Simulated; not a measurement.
**Where O_F puts its levels in the gap of MgF2 (P4_2/mnm)**

Aim: at which Fermi levels does O_F in MgF2 (P4_2/mnm) change its charge? The model is a cell of 72 host atoms with 1 F taken out and 1 O put in.

Method: place-levels on PBEsol runs: charge-transition levels and formation energies with image-charge correction and potential alignment at the atomic sites; PAW set soft_1.

### Step 1. Set-up

The cell holds 72 atoms: 24 Mg, 47 F and 1 O. Cell: a = 9.279 Å, b = 9.279 Å, c = 9.191 Å, α = 90.0°, β = 90.0°, γ = 90.0°. It derives from MgF2 (space group P4_2/mnm). Nearest the centre at fractional (0.402, 0.598, 0.500): O28 at 0.00 Å, Mg25 at 1.99 Å, Mg62 at 2.00 Å, Mg68 at 2.00 Å, F48 at 2.58 Å, F29 at 2.82 Å, F15 at 2.82 Å, F35 at 2.82 Å.

As a file:

```xyz
72
Lattice="9.2787 0.0000 0.0000 0.0000 9.2787 0.0000 0.0000 0.0000 9.1909" Properties=species:S:1:pos:R:3 pbc="T T T"
Mg    2.3197    2.3197    1.5318
Mg    0.0000    0.0000    0.0000
F     3.2315    3.2315    0.0000
F     3.7276    0.9118    1.5318
F     1.4079    1.4079    0.0000
F     0.9118    3.7276    1.5318
Mg    2.3197    2.3197    4.5955
Mg    0.0000    0.0000    3.0636
F     3.2315    3.2315    3.0636
F     3.7276    0.9118    4.5955
F     1.4079    1.4079    3.0636
F     0.9118    3.7276    4.5955
Mg    2.3197    2.3197    7.6591
Mg    0.0000    0.0000    6.1273
F     3.2315    3.2315    6.1273
F     3.7276    0.9118    7.6591
F     1.4079    1.4079    6.1273
F     0.9118    3.7276    7.6591
Mg    2.3197    6.9591    1.5318
Mg    0.0000    4.6394    0.0000
F     3.2315    7.8709    0.0000
F     3.7276    5.5512    1.5318
F     1.4079    6.0472    0.0000
F     0.9118    8.3669    1.5318
Mg    2.3197    6.9591    4.5955
Mg    0.0000    4.6394    3.0636
F     3.2315    7.8709    3.0636
O     3.7276    5.5512    4.5955
F     1.4079    6.0472    3.0636
F     0.9118    8.3669    4.5955
Mg    2.3197    6.9591    7.6591
Mg    0.0000    4.6394    6.1273
F     3.2315    7.8709    6.1273
F     3.7276    5.5512    7.6591
F     1.4079    6.0472    6.1273
F     0.9118    8.3669    7.6591
Mg    6.9591    2.3197    1.5318
Mg    4.6394    0.0000    0.0000
F     7.8709    3.2315    0.0000
F     8.3669    0.9118    1.5318
F     6.0472    1.4079    0.0000
F     5.5512    3.7276    1.5318
Mg    6.9591    2.3197    4.5955
Mg    4.6394    0.0000    3.0636
F     7.8709    3.2315    3.0636
F     8.3669    0.9118    4.5955
F     6.0472    1.4079    3.0636
F     5.5512    3.7276    4.5955
Mg    6.9591    2.3197    7.6591
Mg    4.6394    0.0000    6.1273
F     7.8709    3.2315    6.1273
F     8.3669    0.9118    7.6591
F     6.0472    1.4079    6.1273
F     5.5512    3.7276    7.6591
Mg    6.9591    6.9591    1.5318
Mg    4.6394    4.6394    0.0000
F     7.8709    7.8709    0.0000
F     8.3669    5.5512    1.5318
F     6.0472    6.0472    0.0000
F     5.5512    8.3669    1.5318
Mg    6.9591    6.9591    4.5955
Mg    4.6394    4.6394    3.0636
F     7.8709    7.8709    3.0636
F     8.3669    5.5512    4.5955
F     6.0472    6.0472    3.0636
F     5.5512    8.3669    4.5955
Mg    6.9591    6.9591    7.6591
Mg    4.6394    4.6394    6.1273
F     7.8709    7.8709    6.1273
F     8.3669    5.5512    7.6591
F     6.0472    6.0472    6.1273
F     5.5512    8.3669    7.6591
```

The host's dielectric constants go in as inputs: (2.03, 2.03, 2.06) for the electrons alone, (5.73, 5.73, 4.84) with the ions, from a response run on this crystal (DFPT, PBEsol) at that run's own cell.

The cell's shortest repeat is 9.2 Å.

### Step 2. What was run first

A transition level is the Fermi level at which two charge states cost the same, so each charge needs its own total energy, at its own relaxed structure.

Random displacements of about 0.05 Å break the site symmetry at the start, so that the relaxation can reach a distorted minimum if there is one. Forces are taken at one point at (¼, ¼, ¼). The cell holds 1 electron more than the neutral one, with a uniform background that keeps it neutral on the whole.

The sampling was tested on the host first: at the k-points planned (1x1x1 shifted 0.25 0.25 0.25) its energy lies 0.000 eV an atom from the dense-mesh value, under the bound of 0.02 eV set for this test; that bounds the host's error, not the defect's.

One of the inputs; charge, spin and start change from state to state.

Input file qm1.relax/input.yaml:

```yaml
crystal:
  lattice:
    - [4.63936861, 0.0, 0.0]
    - [0.0, 4.63936861, 0.0]
    - [0.0, 0.0, 3.06364118]
  atoms:
    - { symbol: Mg, position: [0.5, 0.5, 0.5] }
    - { symbol: Mg, position: [0.0, 0.0, 0.0] }
    - { symbol: F, position: [0.69653738, 0.69653738, 0.0] }
    - { symbol: F, position: [0.80346262, 0.19653738, 0.5] }
    - { symbol: F, position: [0.30346262, 0.30346262, 0.0] }
    - { symbol: F, position: [0.19653738, 0.80346262, 0.5] }
  supercell: [2, 2, 3]
  defects: [{ substitution: { at: 27, symbol: O } }]
total_charge: -1
basis:
  ecutwfc: 420
  xc_grid: 2
hamiltonian:
  xc: pbesol
  pseudopotentials: { kind: paw, paw: { folder: soft_1 }, xc_functional: pbe }
kpoints:
  mp_grid: { grid: [1, 1, 1], shift: [0.25, 0.25, 0.25] }
scf:
  occupations: { method: fixed }
  max_iter: 100
output:
  forces: true
  charged_corrections: { epsilon: [2.03, 2.03, 2.06], static_epsilon: [5.73, 5.73, 4.84] }
relax:
  f_tol: 0.02
  max_steps: 80
  random_displacement: { amplitude: 0.05, seed: 8046 }
checkpoint:
  write: "../qm1.relax.run"
  compress: false
  write_wavefunctions: true
  write_every: 100000
```

Run with:

```
dft run input.yaml --threads 4 --pin off --max-ram 15073MiB --backend cpu --events-out ev --progress --plain --runs-dir out
```

The relaxed structure is kept and the sampling changed to a 2×2×2 shifted mesh.

The run of this state that the levels use, under PBEsol:

Input file qm1.point/input.yaml:

```yaml
crystal:
  checkpoint: "../qm1.relax.run"
  host: checkpoint
total_charge: -1
basis:
  ecutwfc: 420
  xc_grid: 2
hamiltonian:
  xc: pbesol
  pseudopotentials: { kind: paw, paw: { folder: soft_1 }, xc_functional: pbe }
kpoints:
  mp_grid: { grid: [2, 2, 2], shift: [0.5, 0.5, 0.5] }
scf:
  occupations: { method: fermi_dirac, width: 0.01 }
  max_iter: 100
output:
  forces: true
  eigenvalues: true
  charged_corrections:
    epsilon: [2.03, 2.03, 2.06]
    static_epsilon: [5.73, 5.73, 4.84]
    defect_position: [0.401731, 0.598269, 0.5]
  eigenstates: { localisation: true }
  populations: true
  band_densities: [{ bands: [v1, v1] }, { bands: [c1, c1] }]
  write_density: true
  write_potential: true
  volumetric_format: npy
checkpoint:
  read: "../qm1.relax.run"
  write: "../qm1.point.run"
  compress: false
  write_wavefunctions: false
  write_every: 100000
```

Relaxations under PBEsol at one point at (¼, ¼, ¼); times on 4 threads of Intel Xeon Platinum 8375C at 2.90GHz (Ice Lake), shared host:

```csv
charge,moment (μB),occupations,outcome,steps,largest displacement against the far atoms (Å),time
−1,0,fixed,converged,5,0.12,41 s
0,1,fixed,converged,4,0.05,64 s
+1,0,fixed,not converged,2,-,1.7 min
+1,0,fermi-dirac,converged,4,0.09,67 s
+1,2,fixed,converged,12,0.47,3.8 min
```

Single points under PBEsol at a 2×2×2 shifted mesh; times on 4 threads of Intel Xeon Platinum 8375C at 2.90GHz (Ice Lake), shared host:

```csv
charge,moment (μB),occupations,outcome,time
−1,0,fermi-dirac,converged,56 s
0,1,fermi-dirac,converged,2.1 min
+1,0,fermi-dirac,converged,90 s
+1,2,fermi-dirac,converged,1.9 min
```

Distances (Å) from O28 to the nearest atoms after relaxation with PBEsol:

```csv
charge,moment (μB),1.,2.,3.,4.,5.,6.
−1,0,Mg 1.87,Mg 1.89,Mg 1.89,F 2.67,F 2.90,F 2.90
0,1,Mg 2.02,Mg 2.04,Mg 2.04,F 2.64,F 2.83,F 2.83
+1,0,Mg 2.04,Mg 2.09,Mg 2.09,F 2.65,F 2.78,F 2.78
+1,2,Mg 2.05,Mg 2.09,F 2.35,F 2.35,Mg 2.65,F 2.69
```

### Step 3. place-levels, PBEsol

A charged cell interacts with its images and the background, and its potential has another zero than the host's. place-levels removes the first by a point-charge model, screened by the static dielectric constant since the ions have relaxed around the charge, and the second by comparing potentials at atoms far from the defect.

The host is a run of the defect-free crystal in the same cutoffs, grids and k-points, so that basis and sampling errors cancel in part in the differences. Its band edges come from a run of the primitive cell that searches the zone for them. The host is run in a cell of 18 atoms on a matching mesh. Chemical potentials are energies per atom of F (F2 molecule) and O (O2 molecule), run with the same functional and cutoff.

Input file levels.point.yaml:

```yaml
host:
  run: host.point.run
  levels_from: { run: edges.point.run }
states: [qm1.point.run, q0_M1.point.run, qp1.point.run, qp1_M2.point.run]
geometry_from:
  qm1.point.run: qm1.relax.run
  q0_M1.point.run: q0_M1.relax.run
  qp1.point.run: qp1.relax_smeared.run
  qp1_M2.point.run: qp1_M2.relax.run
  host.point.run: host.relax.run
chemical_potentials:
  F:
    energy: -797.650638
    dataset: "<sha256 of the dataset>"
  O:
    energy: -558.291301
    dataset: <sha256 of the dataset>
epsilon: [2.03, 2.03, 2.06]
static_epsilon: [5.73, 5.73, 4.84]
vertical:
  - { from: qm1.point.run, to: qm1.point_neutral.run }
  - { from: qp1.point.run, to: qp1.point_neutral.run }
  - { from: qp1_M2.point.run, to: qp1_M2.point_neutral.run }
```

Run with:

```
dft place-levels levels.point.yaml -- --threads 4 --pin off --max-ram 15073MiB
```

Numbers of over 12 decimals in the logs are rounded to 6 here.

Output:

```text
[... repeated set-up lines and file paths are left out, and long positions are rounded to six places ...]
(+1/0) 0.059 eV above the valence edge, 6.828 eV under the conduction edge
(0/-1) 3.167 eV above the valence edge, 3.720 eV under the conduction edge
formation energy of charge +1: +4.002 eV with the Fermi level at the valence edge
formation energy of charge 0: +4.061 eV with the Fermi level at the valence edge
formation energy of charge -1: +7.228 eV with the Fermi level at the valence edge
vertical -1 to 0: no energy, since no alignment is typed
  the change from vertical[0].from (qm1.point.run) to vertical[0].to (qm1.point_neutral.run): by its potential at epsilon [2.03, 2.03, 2.06] it stands at 0.399 0.600 0.500, with an rms radius of about 1.4 Å (0.9 0.9 0.7 Å across the planes of the cell's [...]
vertical +1 to 0: no energy, since no alignment is typed
  the change from vertical[1].from (qp1.point.run) to vertical[1].to (qp1.point_neutral.run): by its spins about the atoms it stands at 0.397 0.602 0.500, with an rms radius of about 1.5 Å (0.8 0.8 0.8 Å across the planes of the cell's vectors); [...]
vertical +1 to 0: no energy, since no alignment is typed
  the change from vertical[2].from (qp1_M2.point.run) to vertical[2].to (qp1_M2.point_neutral.run): by its potential at epsilon [2.03, 2.03, 2.06] it stands at 0.367 0.633 0.569, with an rms radius of about 1.7 Å (1.0 1.0 1.0 Å across the planes of the cell's [...]
  edges by pbesol of host.levels_from (edges.point.run), its mesh sampled to repeats of 27.57 Å (the valence edge +0.099 eV and the conduction edge -0.585 eV from those of the host's own run), gap 6.887 eV; the host is sampled to repeats of 26.12 Å
  the defect's cells are sampled to repeats of 26.12 Å, like sampling
  charge +1: -84189.6161 eV with its correction of +0.383 eV, at epsilon [5.73, 5.73, 4.84], aligned at sites: -0.0238 eV, mean over 39 atomic sites at or beyond 4.60 Å from the defect at [0.4017, 0.5983, 0.5000], with +0.000000 for the charge's moments and [...]
  charge 0: +0.000 eV for its dipole among its images, +0.000 omitted
  charge -1: -84181.9798 eV with its correction of +0.400 eV, at epsilon [5.73, 5.73, 4.84], aligned at sites: +0.0075 eV, mean over 39 atomic sites at or beyond 4.60 Å from the defect at [0.4017, 0.5983, 0.5000], with +0.000000 for the charge's moments and [...]
  charge +1: states[2] (qp1.point.run) stands 0.799 eV higher, with a moment of 0.00 μB against 2.00
  states[2] (qp1.point.run): levels filled in part (TS 0.012 eV): its energy is of no whole electron's
  of states[3] (qp1_M2.point.run): its displacements don't fall off away from the defect: farther atoms stand 0.041 Å off the host's places. [...]
  of states[1] (q0_M1.point.run): stability_check_not_made
  of states[0] (qm1.point.run): its displacements don't fall off away from the defect: farther atoms stand 0.022 Å off the host's places. [...]
  of states[2] (qp1.point.run): its displacements don't fall off away from the defect: farther atoms stand 0.018 Å off the host's places. [...]
  of vertical[0].from (qm1.point.run): its displacements don't fall off away from the defect: farther atoms stand 0.022 Å off the host's places. [...]
  of vertical[0].to (qm1.point_neutral.run): its displacements don't fall off away from the defect: farther atoms stand 0.022 Å off the host's places. [...]
  vertical[1].from (qp1.point.run): levels filled in part (TS 0.012 eV): its energy is of no whole electron's
  of vertical[1].from (qp1.point.run): its displacements don't fall off away from the defect: farther atoms stand 0.018 Å off the host's places. [...]
  of vertical[1].to (qp1.point_neutral.run): its displacements don't fall off away from the defect: farther atoms stand 0.018 Å off the host's places. [...]
  of vertical[2].from (qp1_M2.point.run): its displacements don't fall off away from the defect: farther atoms stand 0.041 Å off the host's places. [...]
  of vertical[2].to (qp1_M2.point_neutral.run): its displacements don't fall off away from the defect: farther atoms stand 0.041 Å off the host's places. [...]
```

Wall time 0.57 s (4 threads of Intel Xeon Platinum 8375C at 2.90GHz (Ice Lake), shared host).

Levels between the charges placed, in eV above the valence top:

```csv
,gap (eV),(+1/0),(0/−1)
PBEsol,6.89,0.06,3.17
```

Corrections by state:

```csv
charge,moment (μB),image terms and alignment (eV),band filling (eV),ε used,"over the lowest of its charge, as the program ranks them, band filling apart (eV)"
+1,2.0,0.383,-,"principal values (4.84, 5.73, 5.73)",0.000
0,1.0,0.000,-,-,0.000
−1,0.0,0.400,-,"principal values (4.84, 5.73, 5.73)",0.000
+1,0.0,0.286,-,"principal values (4.84, 5.73, 5.73)",0.799
```

The charged structures listed were also run neutral, and place-levels reads from each pair, by the potential or the spins, how wide the charge is by which they differ; that can be the carrier of either run.

```csv
charge,rms radius (Å),spread where it is widest against the cell (Å),wide from (Å),reading
+1,1.7,0.98,1.61,narrow
−1,1.4,0.87,1.61,narrow
```

The neutral runs of these pairs need not share the spin of the lowest neutral state, and very wide values only mean spread over the cell.

From the program's caveats on the states, each cut to its opening words:

- charge +1 (2 μB): its displacements don't fall off away from the defect: farther atoms stand 0.041 Å off the host's places
- charge +1 (2 μB), 0 (1 μB): flagged: stability check not made
- charge −1: its displacements don't fall off away from the defect: farther atoms stand 0.022 Å off the host's places
- charge +1: its displacements don't fall off away from the defect: farther atoms stand 0.018 Å off the host's places

The host's formation energy from the elements is -3.531 eV per atom; it sets how far the chemical potentials can move.

Limit set by the element alone; other compounds of these elements are not counted. Chemical potentials from the elements' reference states: F 0.00 eV, Mg -10.59 eV, O 0.00 eV. Formation energies (F-rich), with the Fermi level at the valence top and at the conduction bottom (gap 6.89 eV):

```csv
charge,at valence top (eV),at conduction bottom (eV),correction included (eV)
+1,4.00,10.89,0.38
0,4.06,4.06,0.00
−1,7.23,0.34,0.40
```

```tsv
Fermi level (eV)	lowest formation energy (eV)
0.00	4.00
0.63	4.06
1.25	4.06
1.88	4.06
2.50	4.06
3.13	4.06
3.76	3.47
4.38	2.84
5.01	2.22
5.64	1.59
6.26	0.97
6.89	0.34
```

Limit set by the element alone; other compounds of these elements are not counted. Chemical potentials from the elements' reference states: Mg 0.00 eV, F -5.30 eV, O 0.00 eV. Formation energies (Mg-rich), with the Fermi level at the valence top and at the conduction bottom (gap 6.89 eV):

```csv
charge,at valence top (eV),at conduction bottom (eV),correction included (eV)
+1,-1.29,5.59,0.38
0,-1.24,-1.24,0.00
−1,1.93,-4.96,0.40
```

Fermi level (eV), lowest formation energy (eV) and a bar from the least value:
```
     0.00      -1.29 ##############################
     0.63      -1.24 ##############################
     1.25      -1.24 ##############################
     1.88      -1.24 ##############################
     2.50      -1.24 ##############################
     3.13      -1.24 ##############################
     3.76      -1.83 #########################
     4.38      -2.45 ####################
     5.01      -3.08 ###############
     5.64      -3.70 ##########
     6.26      -4.33 #####
     6.89      -4.96
```

### Step 4. Outcome

| Item | Value |
| --- | --- |
| gap of the host | 6.89 eV (PBEsol) |
| level (plus 1/0) | 0.06 eV above the valence top |
| level (0/minus 1) | 3.17 eV above the valence top |
| lowest of the charges placed, just above the valence top (0.02 eV) | +1 |
| lowest of the charges placed, just below the conduction bottom (0.02 eV) | −1 |
| lowest formation energy at mid-gap of the charges run, F-rich | 3.78 eV |
| lowest formation energy at mid-gap of the charges run, Mg-rich | -1.51 eV |

What this shows: Of the charges placed (−1, 0 and +1), the lowest changes at 0.06 eV (+1/0) and 3.17 eV (0/−1) above the valence top, in a gap of 6.89 eV. (+1/0) lies nearer to a band edge than the share of the finite-size correction in it (0.38 eV), and that correction holds for a localised charge alone. (+1/0) lies 0.06 eV from a band edge, less than the doubt on such levels. Charges above +1 and below −1 were not placed, so these runs say nothing of levels that involve them. States placed: +1 at 2 μB and 0 μB; 0 at 1 μB; −1 at 0 μB. Other spin states or structures, where not listed, weren't placed. O is taken at its element; compounds, which aren't counted here, bound the chemical potentials and would shift these formation energies. The lowest formation energy (Mg-rich) is negative across the gap, so the defect would form by itself: these chemical potentials lie beyond what competing compounds allow, or the host is unstable against it. Limits: PBEsol makes the gap too small and tends to spread out bound carriers; where a gas molecule sets a chemical potential or the host's formation energy, its binding is uncorrected.

[Logs are printed without paths, hosts, clocks, repeated set-up lines and the standing remarks that a program may print on its own settings, such as how far it seeks lower states.]

[Hosts, paths, dates, database ids (printed as entryN), source tags and the programs' standing remarks are cut or masked in the printed files.]

[Where a table of states has a column of steps, it counts the stored structures, which are thinned; the runs took as many ionic steps or more.]

[A defect's name tells the site on which it was built; relaxed atoms can leave that site.]

[For some hosts the program warned that the k-mesh of the response run may be too coarse for force constants and the static dielectric constant; such warnings are not shown here.]
